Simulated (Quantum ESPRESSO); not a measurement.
# TaC (Fm-3m): phonons by level of theory, part 3 of 3

Wanted: the same phonon run on TaC (Fm-3m) at several levels.

Quantum ESPRESSO 7.5; DFT LDA, scalar-relativistic, plane waves, PseudoDojo norm-conserving pseudopotentials.

So far, highest optical zone-centre mode (no LO-TO term) (cm⁻¹): step 6 (modes with the sum rule) 574; step 10 (PBE PseudoDojo norm-conserving, cell volume +4.7 %) 538.

The database entry behind the starting cell differs from later determinations by our own check (0.1 to 0.3 % short, probably kX units), so it need not match the best structure at ambient conditions.

**12. Relaxing the cell and atoms, PBEsol, PseudoDojo NC**

The potential files change with the level, under the same file names as before.

This step: DFT PBEsol, scalar-relativistic, plane waves, PseudoDojo norm-conserving pseudopotentials (Quantum ESPRESSO 7.5).

Input file relax.in:

```
 &control
    calculation='vc-relax',
    prefix='x',
    outdir='./tmp',
    pseudo_dir='./pseudo',
    tprnfor=.true.,
    tstress=.true.,
    forc_conv_thr=2.0d-05,
    etot_conv_thr=1.0d-07,
    nstep=40,
 /
 &system
    ibrav=0,
    nat=2,
    ntyp=2,
    ecutwfc=98,
    occupations='smearing',
    smearing='mv',
    degauss=0.02,
 /
 &electrons
    conv_thr=1.0d-11,
    mixing_beta=0.7,
    electron_maxstep=100,
 /
 &ions
 /
 &cell
    press_conv_thr=0.2,
 /
ATOMIC_SPECIES
 Ta    180.9479  Ta.upf
 C      12.0110  C.upf
CELL_PARAMETERS angstrom
     0.000000000    2.203183112    2.203183112
     2.203183112    0.000000000    2.203183112
     2.203183112    2.203183112    0.000000000
ATOMIC_POSITIONS crystal
 Ta     0.000000000   0.000000000   0.000000000
 C      0.500000000   0.500000000   0.500000000
K_POINTS automatic
 14 14 14 0 0 0
```

Command:

```console
OMP_NUM_THREADS=1 mpirun -n 4 pw.x -nk 4 -in relax.in > relax.out
```

What it wrote:

```text
[banners, grids, parts of the stress and lines that vanish by symmetry left out]
[banner, memory and clock lines left out]
Program PWSCF v.7.5

[...]
kinetic-energy cutoff     =      98.0000  Ry
     charge density cutoff     =     392.0000  Ry
     scf convergence threshold =      1.0E-11
[...]
energy convergence thresh.=      1.0E-07
     force convergence thresh. =      2.0E-05
     press convergence thresh. =      2.0E-01
     Exchange-correlation= PBESOL
                           (   1   4  10   8   0   0   0)
[...]
48 Sym. Ops., with inversion, found
[...]
number of k points=   104  Marzari-Vanderbilt smearing, width (Ry)=  0.0200
[...]
End of self-consistent calculation
[...]
the Fermi energy is    20.4936 ev
!    total energy              =    -142.27358190 Ry
[...]
kinetic-energy cutoff     =      98.0000  Ry
     charge density cutoff     =     392.0000  Ry
     scf convergence threshold =      1.0E-13
[...]
press convergence thresh. =      2.0E-01
     Exchange-correlation= PBESOL
                           (   1   4  10   8   0   0   0)
[...]
48 Sym. Ops., with inversion, found
[...]
number of k points=   104  Marzari-Vanderbilt smearing, width (Ry)=  0.0200
[...]
End of self-consistent calculation
[...]
the Fermi energy is    20.0002 ev
!    total energy              =    -142.27446970 Ry
[...]
convergence has been achieved in  15 iterations
[...]
atom    1 type  1   force =     0.00000000   -0.00000000    0.00000000
     atom    2 type  2   force =    -0.00000000    0.00000000   -0.00000000
     Total force =     0.000000     Total SCF correction =     0.000000
[...]
total   stress  (Ry/bohr**3)                   (kbar)     P=       -0.05
[...]
XML data file, charge density, pseudopotentials, collected wavefunctions
```

Wall time 3.2 min (4 MPI ranks of Intel Xeon at 2.50GHz (Skylake/Cascade Lake), shared host); 12 min of CPU time.

The steps of the relaxation:

```
step  energy less that of the first step (eV)  largest force (eV/Å)  pressure (GPa)  volume (Å³)
   1                                   0.0000                0.0000            8.08        21.39
   2                                  -0.0042                0.0000           -6.08        22.28
   3                                  -0.0120                0.0000           -0.22        21.89
   4                                  -0.0120                0.0000            0.01        21.87
   5                                  -0.0120                0.0000           -0.01        21.88
   6                                  -0.0121                0.0000           -0.01        21.88
```

```
conventional cell, symmetrised  before  after  change
                         a (Å)   4.406  4.440  +0.8 %
                         b (Å)   4.406  4.440  +0.8 %
                         c (Å)   4.406  4.440  +0.8 %
              volume (Å³/atom)   10.69  10.94  +2.3 %
```

Final coordinates:

```xyz
2
Lattice="0.0000 2.2198 2.2198 2.2198 0.0000 2.2198 2.2198 2.2198 0.0000" Properties=species:S:1:pos:R:3 pbc="T T T"
Ta    0.0000    0.0000    0.0000
C     2.2198    2.2198    2.2198
```

This step gave:

* volume per atom: 10.94 Å³
* pressure: -0.005 GPa

The volume changes by +2.3 % from the cell with which this run began.

**13. Self-consistent run for the response, PBEsol, PseudoDojo NC**

Input file scf.in:

```
 &control
    calculation='scf',
    prefix='x',
    outdir='./tmp',
    pseudo_dir='./pseudo',
    tprnfor=.true.,
    tstress=.true.,
 /
 &system
    ibrav=0,
    nat=2,
    ntyp=2,
    ecutwfc=82.0,
    occupations='smearing',
    smearing='mv',
    degauss=0.02,
 /
 &electrons
    conv_thr=1.0d-12,
    mixing_beta=0.7,
    electron_maxstep=100,
 /
ATOMIC_SPECIES
 Ta    180.9479  Ta.upf
 C      12.0110  C.upf
CELL_PARAMETERS angstrom
     0.000000000    2.219781732    2.219781732
     2.219781732    0.000000000    2.219781732
     2.219781732    2.219781732    0.000000000
ATOMIC_POSITIONS crystal
 Ta     0.000000000   0.000000000   0.000000000
 C      0.500000000   0.500000000   0.500000000
K_POINTS automatic
 14 14 14 0 0 0
```

Command:

```console
OMP_NUM_THREADS=1 mpirun -n 4 pw.x -nk 4 -in scf.in > scf.out
```

What it wrote:

```text
[banners, grids, parts of the stress and lines that vanish by symmetry left out]
[banner, memory and clock lines left out]
Program PWSCF v.7.5

[...]
kinetic-energy cutoff     =      82.0000  Ry
     charge density cutoff     =     328.0000  Ry
     scf convergence threshold =      1.0E-12
[...]
Exchange-correlation= PBESOL
                           (   1   4  10   8   0   0   0)
[...]
48 Sym. Ops., with inversion, found
[...]
number of k points=   104  Marzari-Vanderbilt smearing, width (Ry)=  0.0200
[...]
End of self-consistent calculation
[...]
the Fermi energy is    20.0003 ev
!    total energy              =    -142.27440383 Ry
[...]
convergence has been achieved in  16 iterations
[...]
atom    1 type  1   force =    -0.00000000   -0.00000000    0.00000000
     atom    2 type  2   force =     0.00000000    0.00000000    0.00000000
     Total force =     0.000000     Total SCF correction =     0.000000
[...]
total   stress  (Ry/bohr**3)                   (kbar)     P=       -0.59
[...]
XML data file, charge density, pseudopotentials, collected wavefunctions
```

The job ended after 57 s (4 MPI ranks; 3.2 min of CPU time).

Numbers from this step:

- pressure: -0.059 GPa

**14. Zone-centre response, PBEsol, PseudoDojo NC**

It starts from a fresh copy of the ground state of step 13.

Input file ph.in:

```
phonons
 &inputph
    prefix='x',
    outdir='./tmp',
    fildyn='g.dyn',
    tr2_ph=1.0d-18,
    alpha_mix(1)=0.4,
    nmix_ph=8,
 /
0.000000000000 0.000000000000 0.000000000000
```

Command:

```console
OMP_NUM_THREADS=1 mpirun -n 4 ph.x -nk 4 -in ph.in > ph.out
```

What it wrote:

```text
[banners, grids, parts of the stress and lines that vanish by symmetry left out]
[banner, memory and clock lines left out]
Program PHONON v.7.5

[...]
Exchange-correlation= PBESOL
                           (   1   4  10   8   0   0   0)
[...]
kinetic-energy cut-off    =      82.0000  Ry
     charge density cut-off    =     328.0000  Ry
     convergence threshold     =      1.0E-18
[...]
Exchange-correlation= PBESOL
                           (   1   4  10   8   0   0   0)
[...]
q = (   0.0000000   0.0000000   0.0000000 )
     49 Sym.Ops. (with q -> -q+G )
     G cutoff =  292.3899  (  14841 G-vectors)     FFT grid: ( 36, 36, 36)
     number of k points=   104  Marzari-Vanderbilt smearing, width (Ry)=  0.0200
[...]
Mode symmetry, O_h (m-3m)  point group:
[...]
Representation #   1 modes #   1   2   3
[...]
End of self-consistent calculation
     Convergence has been achieved
     Representation #   2 modes #   4   5   6
[...]
End of self-consistent calculation
     Convergence has been achieved
[...]
q = (    0.000000000   0.000000000   0.000000000 )
[...]
freq (    1) =      -0.107013 [THz] =      -3.569554 [cm-1]
     freq (    2) =      -0.107013 [THz] =      -3.569554 [cm-1]
     freq (    3) =      -0.107013 [THz] =      -3.569554 [cm-1]
     freq (    4) =      16.793106 [THz] =     560.157731 [cm-1]
     freq (    5) =      16.793106 [THz] =     560.157731 [cm-1]
     freq (    6) =      16.793106 [THz] =     560.157731 [cm-1]
[...]
Mode symmetry, O_h (m-3m)  point group:
     freq (   1-   3) =         -3.6  [cm-1]   --> T_1u G_15  G_4- I
     freq (   4-   6) =        560.2  [cm-1]   --> T_1u G_15  G_4- I
```

The job ended after 5.6 min (4 MPI ranks; 21 min of CPU time).

Read from the output:

```yaml
largest_acoustic_frequency_at_the_zone_centre_before_the_sum_rule: -3.57 cm⁻¹
highest_optical_zone_centre_mode_no_lo_to_term: 560.2 cm⁻¹
lowest_optical_zone_centre_mode: 560.2 cm⁻¹
```

The acoustic modes at Γ come out as far as 3.6 cm⁻¹ from zero, where they should vanish, a small numerical error.

**15. Zone-centre analysis, PBEsol, PseudoDojo NC**

Input file dynmat.in:

```
 &input
    fildyn='g.dyn',
    asr='simple',
    fileig='dynmat.eig',
 /
```

Command:

```console
dynmat.x -in dynmat.in > dynmat.out
```

What it wrote:

```text
[banner, memory and clock lines left out]
Program DYNMAT v.7.5

     Reading Dynamical Matrix from file g.dyn
     ...Force constants read
     ...epsilon and Z* not read (not found on file)
     A direction for q was not specified:TO-LO splitting will be absent

     Polarizability (A^3 units)
     multiply by 1.000000 for Clausius-Mossotti correction
         0.000000    0.000000    0.000000
         0.000000    0.000000    0.000000
         0.000000    0.000000    0.000000

     IR activities are in (D/A)^2/amu units

# mode   [cm-1]    [THz]      IR
    1      0.00    0.0000    0.0000
    2      0.00    0.0000    0.0000
    3      0.00    0.0000    0.0000
    4    560.26   16.7960    0.0000
    5    560.26   16.7960    0.0000
    6    560.26   16.7960    0.0000
```

The job ended after 0.93 s (1 thread).

Read from the output:

* highest optical zone-centre mode (no LO-TO term): 560.3 cm⁻¹
* lowest optical zone-centre mode: 560.3 cm⁻¹

Unit eigenvectors of the mass-weighted matrix after the sum rule; no LO-TO term. Modes at Γ, with each element's share of the kinetic energy:

```
mode  frequency (cm⁻¹)  symmetry  Ta %  C %
   1               0.0  acoustic    94    6
   2               0.0  acoustic    94    6
   3               0.0  acoustic    94    6
   4             560.3       T1u     6   94
   5             560.3       T1u     6   94
   6             560.3       T1u     6   94
```

With PBEsol and PseudoDojo NC the highest optical mode lies at 560 cm⁻¹, -2.3 % from the first level, in a cell 2.3 % larger.

**16. A frozen mode, PBEsol, PseudoDojo NC**

The atoms are moved along one mode, by 0.015 Å at most in any Cartesian component, and the restoring forces give its frequency without the response code: a check of the response kernel of this functional.

Input file frozen.in:

```
 &control
    calculation='scf',
    prefix='x',
    outdir='./tmp',
    pseudo_dir='./pseudo',
    tprnfor=.true.,
 /
 &system
    ibrav=0,
    nat=2,
    ntyp=2,
    ecutwfc=82.0,
    occupations='smearing',
    smearing='mv',
    degauss=0.02,
 /
 &electrons
    conv_thr=1.0d-11,
    mixing_beta=0.7,
    electron_maxstep=100,
 /
ATOMIC_SPECIES
 Ta    180.9479  Ta.upf
 C      12.0110  C.upf
CELL_PARAMETERS angstrom
     0.000000000    2.219781732    2.219781732
     2.219781732    0.000000000    2.219781732
     2.219781732    2.219781732    0.000000000
ATOMIC_POSITIONS crystal
 Ta     0.000224274  -0.000224274  -0.000224274
 C      0.496621289   0.503378711   0.503378711
K_POINTS automatic
 14 14 14 0 0 0
```

Command:

```console
OMP_NUM_THREADS=1 mpirun -n 4 pw.x -nk 4 -in frozen.in > frozen.out
```

What it wrote:

```text
[banners, grids, parts of the stress and lines that vanish by symmetry left out]
[banner, memory and clock lines left out]
Program PWSCF v.7.5

[...]
kinetic-energy cutoff     =      82.0000  Ry
     charge density cutoff     =     328.0000  Ry
     scf convergence threshold =      1.0E-11
[...]
Exchange-correlation= PBESOL
                           (   1   4  10   8   0   0   0)
[...]
8 Sym. Ops. (no inversion) found
[...]
number of k points=   244  Marzari-Vanderbilt smearing, width (Ry)=  0.0200
[...]
End of self-consistent calculation
[...]
the Fermi energy is    19.9997 ev
!    total energy              =    -142.27428158 Ry
[...]
convergence has been achieved in  13 iterations
[...]
atom    1 type  1   force =     0.00808870   -0.00000000    0.00000000
     atom    2 type  2   force =    -0.00808870    0.00000000   -0.00000000
     Total force =     0.011439     Total SCF correction =     0.000000

     XML data file, charge density, pseudopotentials, collected wavefunctions
```

Elapsed: 74 s, on 4 MPI ranks; 4.6 min of CPU time.

This step gave:

```
frequency from the forces      : 560.3 cm⁻¹
frequency from linear response : 560.3 cm⁻¹
```

The forces give 560.3 cm⁻¹ against 560.3 cm⁻¹ from linear response after the sum rule.

**17. All levels side by side**

Simple sum rule. Levels:

```
functional                  potentials  ecutwfc (Ry)    k mesh  volume (Å³/atom)  pressure (GPa)  gap (eV)  optical mode 1 (cm⁻¹)  optical mode 2 (cm⁻¹)  optical mode 3 (cm⁻¹)  mean ε∞  CPU time (s)
       LDA  PseudoDojo norm-conserving            82  14x14x14             10.69           -0.05         0                  573.6                  573.6                  573.6        –          1278
       PBE  PseudoDojo norm-conserving            82  14x14x14              11.2           -0.05         0                  538.2                  538.2                  538.2        –          1346
    PBEsol  PseudoDojo norm-conserving            82  14x14x14             10.94           -0.06         0                  560.3                  560.3                  560.3        –          1452
```

**18. What came out**

| Property | Result |
| --- | --- |
| space group after relaxation | Fm-3m |
| volume per atom | 10.7 Å³ |
| highest optical zone-centre mode (no LO-TO term) | 573.6 cm⁻¹ |
| imaginary optical modes at the zone centre, first level (no q mesh in this session) | none |
| highest listed optical mode, LDA with PseudoDojo NC | 573.6 cm⁻¹ |
| highest listed optical mode, PBE with PseudoDojo NC | 538.2 cm⁻¹ |
| highest listed optical mode, PBEsol with PseudoDojo NC | 560.3 cm⁻¹ |

Counted from their means, the levels span 4.6 % in volume and 6.4 % in the highest listed mode. Levels with a larger cell give a softer mode. At the LDA level the optical modes of TaC (Fm-3m) at the zone centre lie at 574 cm⁻¹. These are harmonic frequencies at zero temperature: anharmonic shifts and linewidths and thermal expansion are left out. Spin-orbit coupling is left out, which can matter for the heavy elements here. In a metal the frequencies hang on the k mesh and the smearing, most of all near Kohn anomalies. The runs are without spin polarisation, although the cell has an odd electron count or an open d or f shell, so a magnetic state was not tested.

[Host names and launcher messages were left out of these logs when they were recorded.]

[Logs are printed without paths, hosts, clocks, repeated set-up lines and the standing remarks that a program may print on its own settings, such as how far it seeks lower states.]

[Hosts, paths, dates, database ids (printed as entryN), source tags and the programs' standing remarks are cut or masked in the printed files.]
